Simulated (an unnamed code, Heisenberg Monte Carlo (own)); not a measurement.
## GdCo3B2: the spin model worked by hand

Given the computed couplings of GdCo3B2, work out by hand what they imply, and check the program's own numbers.

Program: the unnamed code. Level of theory: PBEsol with U = 6 eV on Gd f; plane-wave spin-polarised DFT, collinear, default PAW files, exchange couplings from one run's states. Results are calculated unless marked as measured.

In doubt: couplings from runs with rigid moments are approximate, which bears on exchange couplings and what follows from them.

### 1. Starting point

It takes space group P6/mmm (No. 191, hexagonal). Conventional cell: a = 5.059 Å, b = 5.059 Å, c = 3.019 Å, α = 90.00°, β = 90.00°, γ = 120.00°. Nearest to Gd lie 6 B at 2.92 Å and 12 Co at 2.95 Å and 2 Gd at 3.02 Å. Nearest to Co lie 4 B at 2.10 Å and 4 Co at 2.53 Å and 4 Gd at 2.95 Å. Nearest to B lie 6 Co at 2.10 Å and 3 B at 2.92 Å and 3 Gd at 2.92 Å. Farther neighbours are not listed.

### 2. Given

The input, input.yaml:

```yaml
crystal:
  lattice:
    - [5.059, 0.0, 0.0]
    - [-2.5295, 4.3812225177, 0.0]
    - [0.0, 0.0, 3.019]
  atoms:
    - { symbol: Gd, position: [0.0, 0.0, 0.0], spin: 7.1 }
    - { symbol: Co, position: [0.5, 0.0, 0.5] }
    - { symbol: Co, position: [0.5, 0.5, 0.5] }
    - { symbol: Co, position: [0.0, 0.5, 0.5] }
    - { symbol: B, position: [0.3333333333, 0.6666666667, 0.0] }
    - { symbol: B, position: [0.6666666667, 0.3333333333, 0.0] }
magnetization:
  spin_polarized: true
kpoints:
  mp_grid: { grid: [8, 8, 12] }
  band_path:
    path:
      - [0.0, 0.0, 0.0]
      - [0.5, 0.0, 0.0]
      - [0.3333333333, 0.3333333333, 0.0]
      - [0.0, 0.0, 0.0]
      - [0.0, 0.0, 0.5]
      - [0.5, 0.0, 0.5]
      - [0.3333333333, 0.3333333333, 0.5]
    npoints: 11
hamiltonian:
  xc: pbesol
  hubbard:
    sites: [{ species: Gd, l: f, u_eff: 6.0 }]
    projectors: ortho-atomic
scf:
  occupations: { method: fermi_dirac, width: 0.05 }
  lower_state_search: "off"
output:
  write_bands: true
  eigenstates:
    nscf_kmesh: { grid: [10, 10, 14] }
    top_band: c114
    exchange_couplings: { magnetic: [{ species: Gd }] }
checkpoint:
  read: ground.run
```

Started as:

```sh
> dft run input.yaml --threads 4 --pin off --max-ram 8192MiB --backend cpu --events-out ev --progress --plain --runs-dir out
```

Numbers of over 12 decimals in the logs are rounded to 6 here.

The log of the run:

```text
[...]
k-point 1 ↑: bands = [... 34 lower, 16.4356, 16.4356, 16.4533, 16.4533, 16.8204, 17.0015, 17.0015, 17.6510, ... 8 higher]
  k-point 2 ↑: bands = [... 34 lower, 16.3401, 16.3401, 16.4849, 16.4849, 16.7519, 17.2071, 17.2071, 17.6532, ... 8 higher]
  k-point 69 ↓: bands = [... 34 lower, 16.7561, 17.2024, 18.9694, 20.0458, 20.7652, 21.0847, 21.1188, 21.2051, ... 8 higher]
Occupation matrices written to <dir>
[key lines of the parts left out:]
SCF converged after 2 iterations
Magnetization: 6.9591 μB (40.9795 up, 34.0205 down)
Free energy (F): -24815.122313 eV
Fermi energy:    17.129448 eV
```

The job ended after 22 min (4 threads of Arm Neoverse V2, shared host; peak memory 5 GiB).

This run about the ferromagnetic state, at constrained moments, gave the couplings below. The convention is E = −Σ J_ij e_i·e_j over ordered pairs of unit vectors, so every pair counts twice and J > 0 favours parallel moments. The Gd atoms that carry the moments see the same couplings, so one of them stands for all; s is +1 for neighbours whose moment is parallel in this state and −1 for opposed ones.

```csv
distance (Å),neighbours z,s,J (meV)
3.02,2,+1,1.68
5.06,6,+1,0.425
5.89,12,+1,0.265
6.04,2,+1,0.0631
7.88,12,+1,-0.0232
```

Shells beyond 7.88 Å are left out: from this cut on the running sum stays, over the next shells, within 2.5 % of the sum out to 10.6 Å, so closeness to the program's value is partly built in; the exercise shows the formula.

### 3. Mean-field temperature

Replace the neighbours of one spin by their thermal mean, ⟨e_j⟩ = s_j m ẑ. Since each pair enters the energy twice, the spin feels E = −h e_z with h = 2 J₀ m and J₀ = Σ z s J. A classical unit vector in this field has m = L(h/k_BT), and the Langevin function starts as L(x) ≈ x/3. A solution with m ≠ 0 first appears where 2 J₀/(3 k_BT) = 1.

| distance (Å) | z × s × J | term (meV) | running J₀ (meV) | 2 J₀/3k_B (K) |
| --- | --- | --- | --- | --- |
| 3.02 | 2 × (+1) × (1.68) | 3.36 | 3.36 | 26.0 |
| 5.06 | 6 × (+1) × (0.425) | 2.55 | 5.91 | 45.7 |
| 5.89 | 12 × (+1) × (0.265) | 3.18 | 9.09 | 70.3 |
| 6.04 | 2 × (+1) × (0.0631) | 0.126 | 9.22 | 71.3 |
| 7.88 | 12 × (+1) × (-0.0232) | -0.278 | 8.94 | 69.1 |

With k_B = 0.08617 meV/K: T = 2 × 8.938 / (3 × 0.08617) = 69.1 K. The program, summing all shells, gives 66.9 K.

### 4. A magnon energy

A small precession e_i ∝ exp(iq·R_i) about the ferromagnet obeys ħω(q) = (2g/μ)[J(0) − J(q)], without damping, with g = 2, μ = 6.936 the moment in Bohr magnetons that a rotation carries, and J(q) = Σ J cos(q·R). At the point A, q = (0.000, 0.000, 0.500) in fractions of the reciprocal vectors:

| distance (Å) | z | Σ cos(q·R) | (z − Σ cos) × J (meV) |
| --- | --- | --- | --- |
| 3.02 | 2 | -2.00 | 6.72 |
| 5.06 | 6 | 6.00 | 0 |
| 5.89 | 12 | -12.00 | 6.36 |
| 6.04 | 2 | 2.00 | 0 |
| 7.88 | 12 | 12.00 | 0 |

The sum is 13.1 meV, so ħω = 4 × 13.08 / 6.936 = 7.54 meV. The program's branch has 7.29 meV there.

### 5. What came out

| Property | Result |
| --- | --- |
| J₀ from the table | 8.94 meV |
| mean-field temperature by hand | 69.1 K |
| mean-field temperature of the program | 66.9 K |
| magnon at A, by hand and by the program | 7.54 and 7.29 meV |

**Reading.** The table gives J₀ = 8.94 meV and a mean-field temperature of 69.1 K, 3.3 % from the program's value. Summed by distance, the neighbours at 3.02 Å support the order most, with 3.36 meV. Fluctuations lower the estimate: 46.7 K by Tyablikov, 50.5 K by Monte Carlo (own code), smoothed heat-capacity peak and 55.9 K by its susceptibility peak, against 66.9 K in mean field.

What this leaves open: In sibling runs with other settings (the kind of rotation; 1 of 1 at rigid moments) this order has 53.1 K in mean field. This exercise is set only for crystals whose listed pairs give the program's mean-field value within 4 %, so that agreement is no test of the method. Temperatures are for classical spins of fixed length. Couplings of f moments are uncertain: rigid ones can be several times the constrained ones, and both can miss. The cell is a database entry; whether it is the phase that this substance takes at low temperature was not checked, so the results belong to this structure alone. The program's own search for lower states was off in the run that this rests on. The 4f shell is half filled, so it carries no orbital moment to first order.

[Logs and program files are shortened in this print: banners, set-up blocks, solver, clock and traceback lines can be left out without a mark of their own.]

[Logs are printed without paths, hosts, clocks, repeated set-up lines and the standing remarks that a program may print on its own settings, such as how far it seeks lower states.]

[Hosts, paths, dates, database ids (printed as entryN), source tags and the programs' standing remarks are cut or masked in the printed files.]

[Where a cell is said to come from a database of computed structures, the database is the Materials Project.]
